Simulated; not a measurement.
## Second-order optical response of ZnS

How strongly does ZnS double the frequency of light? The cell comes from an older database entry, whose edges can differ from later determinations, mostly by under a per cent.

Main program and level: unnamed code; DFT, PBE, plane-wave PAW, default files, scalar-relativistic, independent-particle optical response without local fields.

The database entry behind the starting cell differs from later determinations by our own check (about 0.1 % short), so it need not match the best structure at ambient conditions.

### 1. Starting point

It takes space group F-43m (No. 216, cubic). The conventional cell has a = 5.404 Å, b = 5.404 Å, c = 5.404 Å, α = 90.00°, β = 90.00°, γ = 90.00°. Nearest to Zn lie 4 S at 2.34 Å. S has 4 Zn at 2.34 Å nearest. Farther neighbours and most contacts between anions are not listed.

### 2. Ground state and bands

The self-consistent density comes first; it also tells whether there is a gap, which decides the occupations and the need for a Drude term.

This step: DFT, PBE, plane-wave PAW, default files, scalar-relativistic, ground state.

File input.yaml:

```yaml
crystal:
  lattice:
    - [0.0, 2.702, 2.702]
    - [2.702, 0.0, 2.702]
    - [2.702, 2.702, 0.0]
  atoms:
    - { symbol: Zn, position: [0.75, 0.75, 0.75] }
    - { symbol: S, position: [0.0, 0.0, 0.0] }
kpoints:
  mp_grid: { grid: [7, 7, 7] }
  band_path:
    path:
      - [[0.0, 0.0, 0.0], [0.5, 0.0, 0.5], [0.5, 0.25, 0.75], [0.375, 0.375, 0.75], [0.0, 0.0, 0.0], [0.5, 0.5, 0.5], [0.625, 0.25, 0.625], [0.5, 0.25, 0.75], [0.5, 0.5, 0.5], [0.375, 0.375, 0.75]]
      - [[0.625, 0.25, 0.625], [0.5, 0.0, 0.5]]
    npoints: 6
scf:
  occupations: { method: fermi_dirac, width: 0.05 }
  n_extra_bands: 6
hamiltonian:
  xc: pbe
  pseudopotentials: { kind: paw }
output:
  forces: true
  stress: true
  populations: true
  write_bands: true
  write_density: true
  write_potential: true
  elf: true
  volumetric_format: npy
```

Launch:

```bash
dft run input.yaml --threads 4 --pin off --max-ram 8192MiB --backend cpu --events-out ev --progress --plain --runs-dir out
```

Numbers of over 12 decimals in the logs are rounded to 6 here.

The program printed:

```text
[...]
Crystal: 2 atoms, lattice volume = 39.454 Å³
Basis set: ecut = 420 eV, 749 PW (Γ), exchange–correlation on 54×54×54 points (8 copies of the dense FFT grid, shifted against one another)
Bands: 15, of which v1, the nominal top of the filled ones, is band 9 counted from 1 (8 counted from 0)
[...]
Space group: F-43m (ITA 216), of the structure as read, at distance tolerance 3.4e-5 Å
k-points: 20 of 343 (time reversal used)
[...]
preconditioner: auto → none  [insulator: Δε(μ)=2.102 eV  Ē_g=13.920 eV  σ=0.050 eV  W_gap=1.00  n_scr=14 (ndim 8)  ℏωp=25.1 eV  f_vac=0.026  D(μ)=0.00/eV (n_scr^D=0)  ε∞_Penn≈4.2]
[...]
SCF 1 converged in 6 iterations: F = -4222.729281 eV  dr2 = 1.96e-9
[...]
SCF converged after 6 iterations
Free energy (F): -4222.729281 eV
[...]
Fermi energy:    6.872825 eV
[...]
```

Wall time 1.1 s (4 threads of Arm Neoverse V1, shared host); peak memory 0.31 GiB.

This step gave:

| Quantity | Value |
| --- | --- |
| free energy | -4222.7293 eV |
| Fermi energy | 6.873 eV |
| gap by band count | 2.109 eV |
| electrons | 18 |
| symmetry operations | 24 |
| pressure | 1.602 GPa |
| gap on the k-mesh | 2.109 eV |
| volume | 39.45 Å³ |
| gap on the path | 2.109 eV |
| least direct gap on the path | 2.109 eV |

There is a gap, 2.11 eV on the path. The cell is left with a pressure of 1.6 GPa, as it stands unrelaxed at this level.

### 3. Spectrum

With the density converged, the vertical transitions are summed over the zone.

This step: DFT, PBE, plane-wave PAW, default files, scalar-relativistic, independent-particle optical response without local fields.

input.yaml, the sections that differ from step 2:

```yaml
kpoints:
  mp_grid: { grid: [7, 7, 7] }
scf:
  occupations: { method: fixed }
output:
  optics:
    e_range: [0, 22]
    de: 0.05
    sigma: 0.2
    nscf_kmesh: { grid: [12, 12, 12] }
    bands: { spectra_wanted_up_to: 22 }
# crystal, hamiltonian: as in step 2
```

The program printed:

```text
[...]
Crystal: 2 atoms, lattice volume = 39.454 Å³
Basis set: ecut = 420 eV, 749 PW (Γ)
Bands: 13, of which v1, the nominal top of the filled ones, is band 9 counted from 1 (8 counted from 0)
Symmetry: 24 space group operations
[...]
k-points: 20 of 343 (time reversal used)
[...]
SCF iter   1: F=—  HF=-4222.729199 eV  |F-HF|=—  |Δ(HF+E_count)|=         —  Δρ=5.74e-4  dr2=1.66e-4  ethr=1.77e-3  ⟨swp⟩=4.8  Hψ=1387  notcnv=0  defer=36
[...]
SCF iter   8: F=-4222.729307 eV  HF=-4222.729307 eV  |F-HF|=0.00e0  |Δ(HF+E_count)|=  7.28e-12  Δρ=1.07e-7  dr2=3.64e-12  ethr=1.00e-12  ⟨swp⟩=4.5  Hψ=1068  notcnv=0
SCF 1 converged in 8 iterations: F = -4222.729307 eV  dr2 = 3.64e-12
[...]
NSCF: frozen V_eff on 72 k-points
[...]
output.optics: what the bands over the 33 summed would add to eps1, eps2 and the energy-loss function is held between a lower and an upper bound (7 Lanczos steps). eps1, eps2 and their loss function (loss_summed_bands) are given on every row as the summed bands alone make them. Along an axis, on a row where the two bounds hold the loss function to about 1 % of the greater of itself and 0.5 % of |1/eps|, its cell (loss_completed) is given, with the completed eps1 and eps2 that it is formed of (a cell that is left empty reads nan in the table and null in the record). The two bounds hold it so along every axis on all 441 rows up to 22.000 eV. [rest of the remark cut]
SCF converged after 8 iterations
Free energy (F): -4222.729307 eV
[...]
Internal energy: -4222.729307 eV  (E = F + TS)
E sigma→0 (E₀):  -4222.729307 eV
Fermi energy:    5.787483 eV
[...]
--- Band table (eV; the first three rows and the last of 20) ---
  k-point 0: bands = [... 5 lower, -0.0477, 5.7875, 5.7875, 5.7875, 7.8965, 12.1565, 12.1565, 12.1565]
  k-point 1: bands = [... 5 lower, -0.0496, 4.4329, 5.5997, 5.5997, 8.8514, 12.0833, 12.4715, 12.4715]
  k-point 2: bands = [... 5 lower, -0.0426, 2.4863, 5.2256, 5.2256, 9.2600, 12.8102, 12.8102, 13.0754]
  k-point 19: bands = [... 5 lower, 0.3156, 1.1926, 2.7459, 3.6312, 10.8807, 11.9858, 13.7353, 14.6872]
```

Elapsed: 9 s, on 4 threads; peak memory 0.57 GiB.

Numbers from this step:

| Quantity | Value |
| --- | --- |
| electronic dielectric constant ε∞, mean over x, y and z (by symmetry where fewer were run) | 6.307 |
| absorption onset, first axis (α over 10⁴ cm⁻¹, or the direct gap if that lies higher) | 2.128 eV |
| main peak of Im epsilon, first axis | 5.951 eV |
| centre of weight of the strongest loss peak in the window | 17.97 eV |
| photocurrent from vertical transitions in a film 500 nm thick on a perfect mirror (two passes), AM1.5G, no front reflection, all carriers collected | 11.36 mA/cm² |
| least direct gap on the mesh | 2.109 eV |
| bands summed | 33 |
| spectra valid up to | 33.93 eV |
| program's estimate of the k-sum error in Im epsilon | 0.04 % |
| electrons in the f-sum | 9.235 |

The Im ε, any direction has structure finer than the step of the table below, so its rows give means over 1 eV, whole bins alone (the curve runs from 0 to 22 eV). Peaks (eV: height): 6.0: 18.0, 7.5: 9.53.

The Im ε, any direction by photon energy; means over each step:

photon energy (eV), Im ε, any direction and a bar:
```
        1        0.0 
        2        0.2 #
        3        1.2 ###
        4        4.0 #########
        5        5.6 #############
        6       13.0 ##############################
        7        7.9 ##################
        8        7.4 #################
        9        3.8 #########
       10        2.6 ######
       11        2.1 #####
       12        1.6 ####
       13        1.1 ###
       14        0.9 ##
       15        0.6 #
       16        0.5 #
       17        0.4 #
       18        0.4 #
       19        0.4 #
       20        0.3 #
       21        0.3 #
```

### 4. Second-order susceptibility

The static χ(2) follows from first-order wave functions by the 2n+1 theorem, local fields included.

This step: DFT, PBE, plane-wave PAW, default files, scalar-relativistic, static second-order response by perturbation theory.

input.yaml, the sections that differ from step 3:

```yaml
dielectric:
  raman: true
# crystal, kpoints, scf, hamiltonian: as in step 3
# output: removed
```

The program printed:

```text
[...]
Crystal: 2 atoms, lattice volume = 39.454 Å³
Basis set: ecut = 420 eV, 749 PW (Γ), exchange–correlation on 54×54×54 points (8 copies of the dense FFT grid, shifted against one another)
Bands: 13, of which v1, the nominal top of the filled ones, is band 9 counted from 1 (8 counted from 0)
[...]
k-points: 64 of 343 (irreducible under 4 space group operations, time reversal used)
[...]
SCF 1 converged in 7 iterations: F = -4222.729281 eV  dr2 = 7.46e-11
[...]
DFPT response loops at Γ: preconditioner auto → none (the input reference at scf.mixing.eps_inf says where Resta's filter doesn't serve); β = 0.50; Broyden in place of MSR1
[...]
Bands: 10, of which v1, the nominal top of the filled ones, is band 9 counted from 1 (8 counted from 0)
k-points: 60
[...]
SCF 1 converged in 6 iterations: F = -4222.729849 eV  dr2 = 1.87e-11
[...]
SCF converged after 7 iterations
Free energy (F): -4222.729281 eV
[...]
Fermi energy:    5.787483 eV
[...]
ε∞ (high-frequency dielectric tensor):
[...]
solved inside a basis spanned on kpoints, on 8×8×8 k-points transformed towards the longest dipole: ε∞ is read to err by 1.5e-2, Z* by 1.3e-2 e (field_mesh: kpoints solves on kpoints); Z* is corrected for what the basis lacks
[...]
```

Wall time 44 s (4 threads); peak memory 0.66 GiB.

Read-outs, printed or worked out from the files:

| Quantity | Value |
| --- | --- |
| largest chi(2) component at low energy | 28.03 pm/V |

Static second-order susceptibility; symmetry ties some of these components together. Chi2, by row:

```
component  χ(2) (pm/V)  d (pm/V)
      xyz        28.03     14.02
```

### 5. Summary of results

```yaml
gap_on_the_path: 2.11 eV
least_direct_gap_on_the_path: 2.11 eV
electronic_dielectric_constant_eps_infinity_mean_over_x_y_and_z_by_symmetry_where_fewer_were_run_independent_particles: 6.31
absorption_onset_first_axis_alpha_over_1e4_cm_minus1_or_the_direct_gap_if_that_lies_higher: 2.13 eV
main_peak_of_im_epsilon_first_axis: 5.95 eV
centre_of_weight_of_the_strongest_loss_peak_in_the_window_first_axis: 18.0 eV
photocurrent_from_vertical_transitions_in_a_film_500_nm_thick_on_a_perfect_mirror_two_passes_am1p5g_no_front_reflection_all_carriers_collected: 11.4 mA/cm²
largest_chi_2_component_at_low_energy_second_order_susceptibility: 28.0 pm/V
```

In words: The largest component at low energy is 28.0 pm/V. In the base spectrum excitons and phonon-assisted transitions are missing, and so are local fields; PBE gaps are as a rule too small, which pulls the onset down and ε∞ up. In the base run ε includes the program's bounded estimate of what the bands above those summed add.

[Logs are printed without paths, hosts, clocks, repeated set-up lines and the standing remarks that a program may print on its own settings, such as how far it seeks lower states.]

[Hosts, paths, dates, database ids (printed as entryN), source tags and the programs' standing remarks are cut or masked in the printed files.]
